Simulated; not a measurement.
## GaN (F-43m): V_N-V_Ga, q = +2

Aim: the structure, spin and electronic states of V_N-V_Ga in GaN (F-43m) with charge +2. The model is a cell of 54 host atoms with 1 N and 1 Ga taken out.

Method: plane-wave PAW DFT, r2SCAN; relaxation and single points of a defect supercell at fixed charge in a uniform background.

## (1) Set-up

The cell holds 52 atoms: 26 Ga and 26 N. Its edges and angles: a = 9.542 Å, b = 9.542 Å, c = 9.542 Å, α = 60.0°, β = 60.0°, γ = 60.0°. It derives from GaN (space group F-43m). Nearest the centre at fractional (0.375, 0.375, 0.542): N24 at 2.45 Å, Ga43 at 2.45 Å, Ga31 at 2.45 Å, N12 at 2.45 Å, Ga27 at 2.45 Å, N28 at 2.45 Å, Ga45 at 3.33 Å, N22 at 3.33 Å. The cell carries charge +2.

Structure file:

```xyz
52
Lattice="0.0000 6.7473 6.7473 6.7473 0.0000 6.7473 6.7473 6.7473 0.0000" Properties=species:S:1:pos:R:3 pbc="T T T"
Ga    0.0000    0.0000    0.0000
N     1.1245    1.1245    1.1245
Ga    2.2491    2.2491    0.0000
N     3.3736    3.3736    1.1245
Ga    4.4982    4.4982    0.0000
N     5.6227    5.6227    1.1245
Ga    2.2491    0.0000    2.2491
N     3.3736    1.1245    3.3736
Ga    4.4982    2.2491    2.2491
N     5.6227    3.3736    3.3736
Ga    6.7473    4.4982    2.2491
N     7.8718    5.6227    3.3736
Ga    4.4982    0.0000    4.4982
N     5.6227    1.1245    5.6227
Ga    6.7473    2.2491    4.4982
N     7.8718    3.3736    5.6227
Ga    8.9964    4.4982    4.4982
N    10.1209    5.6227    5.6227
Ga    0.0000    2.2491    2.2491
N     1.1245    3.3736    3.3736
Ga    2.2491    4.4982    2.2491
N     3.3736    5.6227    3.3736
Ga    4.4982    6.7473    2.2491
N     5.6227    7.8718    3.3736
Ga    2.2491    2.2491    4.4982
N     3.3736    3.3736    5.6227
Ga    4.4982    4.4982    4.4982
N     7.8718    7.8718    5.6227
Ga    4.4982    2.2491    6.7473
N     5.6227    3.3736    7.8718
Ga    6.7473    4.4982    6.7473
N     7.8718    5.6227    7.8718
Ga    8.9964    6.7473    6.7473
N    10.1209    7.8718    7.8718
Ga    0.0000    4.4982    4.4982
N     1.1245    5.6227    5.6227
Ga    2.2491    6.7473    4.4982
N     3.3736    7.8718    5.6227
Ga    4.4982    8.9964    4.4982
N     5.6227   10.1209    5.6227
Ga    2.2491    4.4982    6.7473
N     3.3736    5.6227    7.8718
Ga    4.4982    6.7473    6.7473
N     5.6227    7.8718    7.8718
Ga    6.7473    8.9964    6.7473
N     7.8718   10.1209    7.8718
Ga    4.4982    4.4982    8.9964
N     5.6227    5.6227   10.1209
Ga    6.7473    6.7473    8.9964
N     7.8718    7.8718   10.1209
Ga    8.9964    8.9964    8.9964
N    10.1209   10.1209   10.1209
```

The host's dielectric constants go in as inputs: 6.00 for the electrons alone, 10.56 with the ions, computed on the host (DFPT, PBEsol, on the r2SCAN cell), and a cell off the functional's own equilibrium shifts the ionic part.

The cell's shortest repeat is 9.5 Å.

## (2) Geometry, r2SCAN

Each atom starts 0.05 Å or so off its site in a random direction: a symmetric start keeps its symmetry, and would miss off-centre moves and Jahn–Teller distortions. Forces are taken on a 2×2×2 shifted mesh. The cell holds 2 electrons fewer than the neutral one, with a uniform background that keeps it neutral on the whole.

qp2.relax/input.yaml

```yaml
crystal:
  lattice:
    - [0.0, 2.24909694, 2.24909694]
    - [2.24909694, 0.0, 2.24909694]
    - [2.24909694, 2.24909694, 0.0]
  atoms:
    - { symbol: Ga, position: [0.0, 0.0, 0.0] }
    - { symbol: "N", position: [0.25, 0.25, 0.25] }
  supercell: [3, 3, 3]
  defects: [{ vacancy: 27 }, { vacancy: 28 }]
total_charge: 2
basis:
  ecutwfc: 500
  xc_grid: 2
hamiltonian:
  xc: r2scan
  pseudopotentials: { kind: paw, paw: { folder: soft_1 } }
kpoints:
  mp_grid: { grid: [2, 2, 2], shift: [0.5, 0.5, 0.5] }
scf:
  occupations: { method: fixed }
  max_iter: 80
output:
  forces: true
  charged_corrections:
    epsilon: 6.0
    static_epsilon: 10.56
    defect_position: [0.375, 0.375, 0.541667]
relax:
  f_tol: 0.02
  max_steps: 80
  random_displacement: { amplitude: 0.05, seed: 7975 }
checkpoint:
  write: "../qp2.relax.run"
  compress: false
  write_wavefunctions: true
  write_every: 100000
```

The run is started by

```
dft run input.yaml --threads 8 --pin off --max-ram 15073MiB --backend cpu --events-out ev --progress --plain --runs-dir out
```

Numbers of over 12 decimals in the logs are rounded to 6 here.

Log:

```text
[... repeated set-up lines and file paths are left out, and long positions are rounded to six places ...]
Engine: dft, aarch64-unknown-linux-gnu
Pseudopotentials: kind: paw
Pseudopotential: Ga, paw, valence charge 13, recommended cutoff 500 eV (meta_gga), soft_1/Ga.paw
Pseudopotential: N, paw, valence charge 5, recommended cutoff 500 eV (meta_gga), soft_1/N.paw
Functional definition: r2SCAN
  parameter k0 = 0.174
  parameter k1 = 0.065
  parameter a1 = 4.9479
  exchange = r2scan_x(k0 = k0, k1 = k1, a1 = a1)
  correlation = r2scan_c
Crystal: 52 atoms, lattice volume = 614.353 Å³
Basis set: ecut = 500 eV, 15593 PW (Γ), exchange–correlation on 144×144×144 points (8 copies of the dense FFT grid, shifted against one another)
Bands: 285, of which v1, the nominal top of the filled ones, is band 233 counted from 1 (232 counted from 0)
Symmetry: 1 space group operations
k-points: 4 of 8 (time reversal used)
Non-local potential: Ga, projectors of the file, l = 0: 2, l = 1: 2, l = 2: 3, l = 3: 1
Non-local potential: N, projectors of the file, l = 0: 2, l = 1: 2, l = 2: 1
PAW form: soft (Blöchl's): semilocal exchange-correlation on the pseudo side does not see the compensation charge
PAW frozen core: Ga, regenerated for the run's functional (the file was generated under x = pbe(κ = 0.804, μ = 0.219515), c = pbe(β = 0.066725))
PAW frozen core: N, regenerated for the run's functional (the file was generated under x = pbe(κ = 0.804, μ = 0.219515), c = pbe(β = 0.066725))
PAW one-centre angular grid: Ga, 590 points (default); XC on 160 Gauss nodes
PAW one-centre angular grid: N, 302 points (default); XC on 160 Gauss nodes
Initial density: superposition of atomic densities (chi_scale 0.1, normalization cell, long waves kept (reshape's long-wave potential 0.21 eV rms))
Initial wavefunctions: pseudopotential atomic-orbital guess
Functional: x = r2scan, c = r2scan; τ floored in thin density (d = 2e-4 eV/Å³)
SCF iter   1: F=—  HF=-108612.604210 eV  |F-HF|=—  |Δ(HF+E_count)|=         —  Δρ=1.26e-1  dr2=7.52e1  dr2_τ=6.82e0  ethr=3.10e-3  ⟨swp⟩=4.0  Hψ=3005  notcnv=0  defer=189
preconditioner: auto → Resta (q_TF=auto, 2.605 Å⁻¹)  ε∞=4.3  [insulator: Δε(μ)=0.194 eV  Ē_g=17.877 eV  n_scr=168 (ndim 8)  ℏωp=32.3 eV  f_vac=0.006  ε∞_Penn≈4.3]
SCF iter   2: F=—  HF=-108595.525433 eV  |F-HF|=—  |Δ(HF+E_count)|=    1.71e1  Δρ=5.74e-2  dr2=1.39e1  dr2_τ=1.35e0  ethr=3.10e-3  ⟨swp⟩=2.8  Hψ=2197  notcnv=0  defer=200
SCF iter   3: F=—  HF=-108598.091993 eV  |F-HF|=—  |Δ(HF+E_count)|=    2.57e0  Δρ=5.51e-2  dr2=3.31e1  dr2_τ=2.11e0  ethr=2.99e-3  ⟨swp⟩=3.0  Hψ=2031  notcnv=0  defer=200
SCF iter   4: F=—  HF=-108595.629576 eV  |F-HF|=—  |Δ(HF+E_count)|=    2.46e0  Δρ=2.61e-2  dr2=6.37e0  dr2_τ=3.90e-1  ethr=2.99e-3  ⟨swp⟩=3.0  Hψ=1840  notcnv=0  defer=200
SCF iter   5: F=—  HF=-108595.652751 eV  |F-HF|=—  |Δ(HF+E_count)|=   2.32e-2  Δρ=2.81e-2  dr2=8.25e0  dr2_τ=5.73e-1  ethr=1.37e-3  ⟨swp⟩=2.0  Hψ=1310  notcnv=0  defer=200
SCF iter   6: F=—  HF=-108595.104233 eV  |F-HF|=—  |Δ(HF+E_count)|=   5.49e-1  Δρ=5.98e-3  dr2=2.03e-1  dr2_τ=1.08e-2  ethr=1.37e-3  ⟨swp⟩=2.0  Hψ=1793  notcnv=0  defer=198
SCF iter   7: F=—  HF=-108595.161575 eV  |F-HF|=—  |Δ(HF+E_count)|=   5.73e-2  Δρ=4.73e-3  dr2=2.11e-1  dr2_τ=1.40e-2  ethr=4.35e-5  ⟨swp⟩=3.0  Hψ=1863  notcnv=0  defer=200
SCF iter   8: F=—  HF=-108595.160740 eV  |F-HF|=—  |Δ(HF+E_count)|=   8.35e-4  Δρ=4.17e-3  dr2=1.75e-1  dr2_τ=1.31e-2  ethr=4.35e-5  ⟨swp⟩=2.5  Hψ=1565  notcnv=0  defer=200
SCF iter   9: F=—  HF=-108595.152347 eV  |F-HF|=—  |Δ(HF+E_count)|=   8.39e-3  Δρ=1.81e-3  dr2=3.92e-2  dr2_τ=1.80e-3  ethr=3.76e-5  ⟨swp⟩=2.0  Hψ=1122  notcnv=0  defer=200
SCF iter  10: F=—  HF=-108595.150284 eV  |F-HF|=—  |Δ(HF+E_count)|=   2.06e-3  Δρ=8.97e-4  dr2=8.79e-3  dr2_τ=1.07e-4  ethr=8.41e-6  ⟨swp⟩=2.0  Hψ=1028  notcnv=0  defer=200
SCF iter  11: F=—  HF=-108595.149721 eV  |F-HF|=—  |Δ(HF+E_count)|=   5.62e-4  Δρ=2.45e-4  dr2=5.25e-4  dr2_τ=3.96e-5  ethr=1.89e-6  ⟨swp⟩=2.0  Hψ=1030  notcnv=0  defer=199
SCF iter  12: F=—  HF=-108595.149697 eV  |F-HF|=—  |Δ(HF+E_count)|=   2.41e-5  Δρ=1.27e-4  dr2=1.56e-4  dr2_τ=1.04e-5  ethr=1.13e-7  ⟨swp⟩=2.0  Hψ=1836  notcnv=0  defer=200
SCF iter  13: F=—  HF=-108595.149695 eV  |F-HF|=—  |Δ(HF+E_count)|=   1.85e-6  Δρ=6.70e-5  dr2=4.61e-5  dr2_τ=3.09e-6  ethr=3.35e-8  ⟨swp⟩=2.0  Hψ=1780  notcnv=0  defer=200
SCF iter  14: F=-108595.149692 eV  HF=-108595.149694 eV  |F-HF|=2.69e-6  |Δ(HF+E_count)|=   1.15e-6  Δρ=2.54e-5  dr2=5.56e-6  dr2_τ=3.33e-7  ethr=2.15e-9  ⟨swp⟩=2.0  Hψ=3048  notcnv=0
SCF 1 converged in 14 iterations: F = -108595.149692 eV  dr2 = 5.56e-6
  greatest PAW one-centre occupation: 0.994 electrons in one spin orbital (limit 2), on the Ga atom at site 6 (counted from 0), in its partial waves of l = 2
relax step   1: F+E_penalty+E_count = -108595.14969166 eV  Δ(F+E_penalty+E_count) = +0.000e0 eV  max|allowed force component| = 1.852e0 eV/Å  Δτ_max = 0.0000 Å  (14 SCF iters, dr2 threshold 1.00e-5 eV, accepted)
[... the SCF cycles and remarks between the steps are left out from here to the last step ...]
relax step   2: F+E_penalty+E_count = -108596.87515245 eV  Δ(F+E_penalty+E_count) = -1.725e0 eV  max|allowed force component| = 1.315e0 eV/Å  Δτ_max = 0.1521 Å  (9 SCF iters, dr2 threshold 1.00e-4 eV, accepted)
relax step   3: F+E_penalty+E_count = -108597.88975961 eV  Δ(F+E_penalty+E_count) = -1.015e0 eV  max|allowed force component| = 4.781e-1 eV/Å  Δτ_max = 0.1948 Å  (9 SCF iters, dr2 threshold 1.00e-4 eV, accepted)
relax step   4: F+E_penalty+E_count = -108597.92936469 eV  Δ(F+E_penalty+E_count) = -3.961e-2 eV  max|allowed force component| = 3.180e-1 eV/Å  Δτ_max = 0.0457 Å  (8 SCF iters, dr2 threshold 3.02e-5 eV, accepted)
relax step   5: F+E_penalty+E_count = -108597.94793440 eV  Δ(F+E_penalty+E_count) = -1.857e-2 eV  max|allowed force component| = 3.619e-2 eV/Å  Δτ_max = 0.0145 Å  (8 SCF iters, dr2 threshold 1.34e-5 eV, accepted)
SCF iter   1: F=—  HF=-108597.948025 eV  |F-HF|=—  |Δ(HF+E_count)|=         —  Δρ=5.50e-4  dr2=8.88e-4  dr2_τ=8.03e-4  ethr=2.25e-6  ⟨swp⟩=4.0  Hψ=2580  notcnv=0  defer=200
SCF iter   2: F=—  HF=-108597.948549 eV  |F-HF|=—  |Δ(HF+E_count)|=   5.24e-4  Δρ=4.01e-4  dr2=1.08e-3  dr2_τ=5.50e-5  ethr=1.91e-7  ⟨swp⟩=2.0  Hψ=2184  notcnv=0  defer=200
SCF iter   3: F=—  HF=-108597.948731 eV  |F-HF|=—  |Δ(HF+E_count)|=   1.82e-4  Δρ=7.40e-4  dr2=5.35e-3  dr2_τ=2.89e-4  ethr=1.91e-7  ⟨swp⟩=2.0  Hψ=1799  notcnv=0  defer=183  recentre
SCF iter   4: F=—  HF=-108597.948492 eV  |F-HF|=—  |Δ(HF+E_count)|=   2.39e-4  Δρ=6.49e-5  dr2=2.09e-5  dr2_τ=1.51e-6  ethr=1.91e-7  ⟨swp⟩=2.0  Hψ=1797  notcnv=0  defer=183
SCF iter   5: F=—  HF=-108597.948456 eV  |F-HF|=—  |Δ(HF+E_count)|=   3.56e-5  Δρ=2.62e-5  dr2=7.36e-6  dr2_τ=6.30e-7  ethr=4.48e-9  ⟨swp⟩=2.0  Hψ=1884  notcnv=0  defer=183
SCF iter   6: F=—  HF=-108597.948458 eV  |F-HF|=—  |Δ(HF+E_count)|=   1.40e-6  Δρ=1.52e-5  dr2=2.44e-6  dr2_τ=1.96e-7  ethr=1.58e-9  ⟨swp⟩=2.0  Hψ=1789  notcnv=0  defer=183
SCF iter   7: F=—  HF=-108597.948458 eV  |F-HF|=—  |Δ(HF+E_count)|=   1.52e-7  Δρ=5.08e-6  dr2=2.72e-7  dr2_τ=8.47e-9  ethr=5.23e-10  ⟨swp⟩=2.0  Hψ=1789  notcnv=0  defer=183
SCF iter   8: F=-108597.948458 eV  HF=-108597.948458 eV  |F-HF|=1.06e-8  |Δ(HF+E_count)|=   8.44e-9  Δρ=2.08e-6  dr2=4.49e-8  dr2_τ=2.40e-9  ethr=2.15e-11  ⟨swp⟩=3.0  Hψ=3020  notcnv=0
SCF 6 converged in 8 iterations: F = -108597.948458 eV  dr2 = 4.49e-8
relax step   6: F+E_penalty+E_count = -108597.94845759 eV  Δ(F+E_penalty+E_count) = -5.232e-4 eV  max|allowed force component| = 5.813e-3 eV/Å  Δτ_max = 0.0050 Å  (8 SCF iters, accepted)
NSCF: frozen V_eff on 4 k-points
the band table was solved once a step of the walk had ended and its energy, with any forces and stress, was formed, with the checks that follow a solve (4562 applications of the Hamiltonian). They found nothing against the state; [...]
iter 1 solved again at ethr=9.67e-12 eV; its pass at ethr=3.10e-3 eV (dr2=4.51e-8 eV) is discarded
SCF iter   1: F=—  HF=-108597.948458 eV  |F-HF|=—  |Δ(HF+E_count)|=         —  Δρ=2.08e-6  dr2=4.49e-8  dr2_τ=2.40e-9  ethr=9.67e-12  ⟨swp⟩=1.0  Hψ=3168  notcnv=0
SCF iter   2: F=-108597.948458 eV  HF=-108597.948458 eV  |F-HF|=4.37e-9  |Δ(HF+E_count)|=   1.47e-8  Δρ=1.46e-6  dr2=2.19e-8  dr2_τ=4.84e-10  ethr=9.63e-12  ⟨swp⟩=3.0  Hψ=3019  notcnv=0
SCF 7 converged in 2 iterations: F = -108597.948458 eV  dr2 = 2.19e-8
NSCF: frozen V_eff on 4 k-points
the band table was solved once a step of the walk had ended and its energy, with any forces and stress, was formed, with the checks that follow a solve (3494 applications of the Hamiltonian). They found nothing against the state; [...]
SCF converged after 2 iterations
Free energy (F): -108597.948458 eV
Harris-Foulkes:  -108597.948458 eV  (|F-HF|=4.37e-9)
Internal energy: -108597.948458 eV  (E = F + TS)
E sigma→0 (E₀):  -108597.948458 eV
Fermi energy:    9.046557 eV
--- Per-component energies (eV) ---
  E_band       = -678.613041
  E_kinetic    = 6218.244609
  E_local      = -40099.017811  (includes V_loc(G=0)·N_el)
  E_nonlocal   = -1383.791746
  E_hartree    = 24865.542386
  E_xc         = -2989.232752
  E_vxc        = -3609.156040  (∫ρ·V_xc dr)
  E_paw        = -55663.935389  (= ΣΔE_a)
  E_vpaw       = -11733.892979  (= ΣTr[D̂ρ^β])
  E_aug_tail   = 0.000573  (compensation charges beyond the density's cutoff)
  E_vtau       = 197.919854  (kinetic-family band-sum trace: ∫τ·v_τ [+ j·A + Jᵃ·Aᵃ] dr)
  E_ewald      = -39528.009943
  E_core_change = -17.748384  (= ΣΔE_core)
  E_smearing   = -0.000000  (= −TS)
  E_closure    = -0.000000  (closes the sum)
  E_deformation_potential = 34.834067  (in the stress; not in F)
  Σ components = -108597.948458   (vs F -108597.948458, Δ=0.00e0)
--- Forces (eV/Å), atoms counted from 1 ---
  atom   1  Ga     0.00010151    -0.00342693    -0.00469287
  atom   2  N     -0.00002052     0.00182953    -0.00047394
  [... 7 atoms left out ...]
  atom  10  N      0.00448662     0.00073026    -0.00067252
  atom  11  Ga    -0.00023726     0.00044161     0.00152698
  atom  12  N      0.00194217    -0.00343242    -0.00071063
  [... 9 atoms left out ...]
  atom  22  N     -0.00000076     0.00190616    -0.00129911
  atom  23  Ga    -0.00218865     0.00034648     0.00026062
  atom  24  N     -0.00236509     0.00253388    -0.00121131
  [... 2 atoms left out ...]
  atom  27  Ga    -0.00533980    -0.00295522    -0.00535187
  atom  28  N      0.00184636     0.00099786    -0.00103963
  [... 2 atoms left out ...]
  atom  31  Ga     0.00445867    -0.00535562     0.00474505
  [... 11 atoms left out ...]
  atom  43  Ga    -0.00246979     0.00581628     0.00283448
  [... 9 atoms left out ...]
  max |Σ_I F_I| component: 3.27e-3 eV/Å
--- Charged-cell corrections in eV (Makov–Payne, q = +2.000 e, ε = 10.560) ---
  F (periodic)     = -108597.948458  (uncorrected; the corrections below are reported, never added to it)
  E_corr1          = +0.926584  (monopole, q²α_M/2εL)
  F Makov-Payne    = -108597.021874  (F + E_corr1; no measured alignment; for a localised charge, not one spread in a band: unchecked)
  no potential alignment in this run, which stands beside a crystal: run the host's input off dft write-host-input, and read the two finished runs by dft place-levels (neither reads a slab, a wire or a sheet, whose cell leaves a vacuum)
--- Band table (eV) ---
  k-point 0: bands = ["-7.9393", "-7.5720", "-7.4897", "-7.3726", [... 277 left out ...] "18.0912", "18.2187", "18.2417", "18.4067"]
  k-point 1: bands = ["-7.8220", "-7.5667", "-7.5165", "-7.5102", [... 277 left out ...] "17.8696", "18.0415", "18.1312", "18.1703"]
  [... further k-points left out ...]
--- Relaxed structure (6 steps of the walk, 6 accepted, 0 SCFs on fresh bases) ---
  F+E_penalty+E_count = -108597.94845759 eV   max|allowed force component| = 5.813e-3 eV/Å
  atoms:
    - { symbol: Ga, position: [0.000591, 7.90775781674347e-5, -0.001234] }
    - { symbol: N, position: [0.083549, 0.083070, 0.083567] }
    [... 7 atoms left out ...]
    - { symbol: N, position: [0.082642, 0.417832, 0.417478] }
    - { symbol: Ga, position: [0.002127, 0.330501, 0.668402] }
    - { symbol: N, position: [0.062846, 0.424378, 0.754782] }
    [... 9 atoms left out ...]
    - { symbol: N, position: [0.418322, 0.082183, 0.417495] }
    - { symbol: Ga, position: [0.330970, 0.001682, 0.668412] }
    - { symbol: N, position: [0.424877, 0.062366, 0.754782] }
    [... 2 atoms left out ...]
    - { symbol: Ga, position: [0.319347, 0.318893, 0.319514] }
    - { symbol: N, position: [0.425184, 0.424710, 0.754844] }
    [... 2 atoms left out ...]
    - { symbol: Ga, position: [0.319579, 0.709144, 0.319407] }
    [... 11 atoms left out ...]
    - { symbol: Ga, position: [0.709668, 0.319088, 0.319368] }
    [... 9 atoms left out ...]
```

Run time: 2.8 min. Hardware: 8 threads of Arm Neoverse V2, shared host; peak memory 5.1 GiB.

The steps of the relaxation:

| step | energy less that of the first step (eV) | largest force component (eV/Å) |
| --- | --- | --- |
| 1 | 0.0000 | 1.8518 |
| 2 | -1.7255 | 1.3146 |
| 3 | -2.7401 | 0.4781 |
| 4 | -2.7797 | 0.3180 |
| 5 | -2.7982 | 0.0362 |
| 6 | -2.7988 | 0.0058 |

The atoms that moved most (Å, from the sites as typed, ahead of the random displacement, the mean shift of all atoms taken out):

| atom | dx | dy | dz | length |
| --- | --- | --- | --- | --- |
| Ga27 | -0.186 | -0.186 | -0.199 | 0.330 |
| Ga43 | -0.185 | 0.198 | 0.187 | 0.329 |
| Ga31 | 0.198 | -0.185 | 0.187 | 0.329 |
| N28 | 0.092 | 0.092 | 0.105 | 0.167 |
| N12 | 0.089 | -0.104 | -0.093 | 0.166 |
| N24 | -0.104 | 0.089 | -0.093 | 0.166 |
| Ga25 | -0.041 | -0.041 | -0.012 | 0.059 |
| Ga7 | -0.038 | 0.016 | 0.039 | 0.057 |

The largest force component ends at 0.0058 eV/Å, within the tolerance of 0.02 eV/Å. The energy fell by 2.80 eV, counted from the randomly displaced start.

The atoms nearest to the centre after the run:

| atom | distance (Å) |
| --- | --- |
| N12 | 2.594 |
| N24 | 2.597 |
| N28 | 2.600 |
| Ga27 | 2.758 |
| Ga31 | 2.760 |
| Ga43 | 2.763 |
| Ga17 | 3.310 |
| Ga39 | 3.315 |
| Ga11 | 3.316 |
| Ga33 | 3.317 |
| Ga23 | 3.318 |
| Ga45 | 3.319 |
| N10 | 3.322 |
| N16 | 3.322 |
| N22 | 3.324 |
| N32 | 3.327 |

(Continued in part 2 of 2.)

[Logs are printed without paths, hosts, clocks, repeated set-up lines and the standing remarks that a program may print on its own settings, such as how far it seeks lower states.]

[Hosts, paths, dates, database ids (printed as entryN), source tags and the programs' standing remarks are cut or masked in the printed files.]

[A defect's name tells the site on which it was built; relaxed atoms can leave that site.]

[For some hosts the program warned that the k-mesh of the response run may be too coarse for force constants and the static dielectric constant; such warnings are not shown here.]
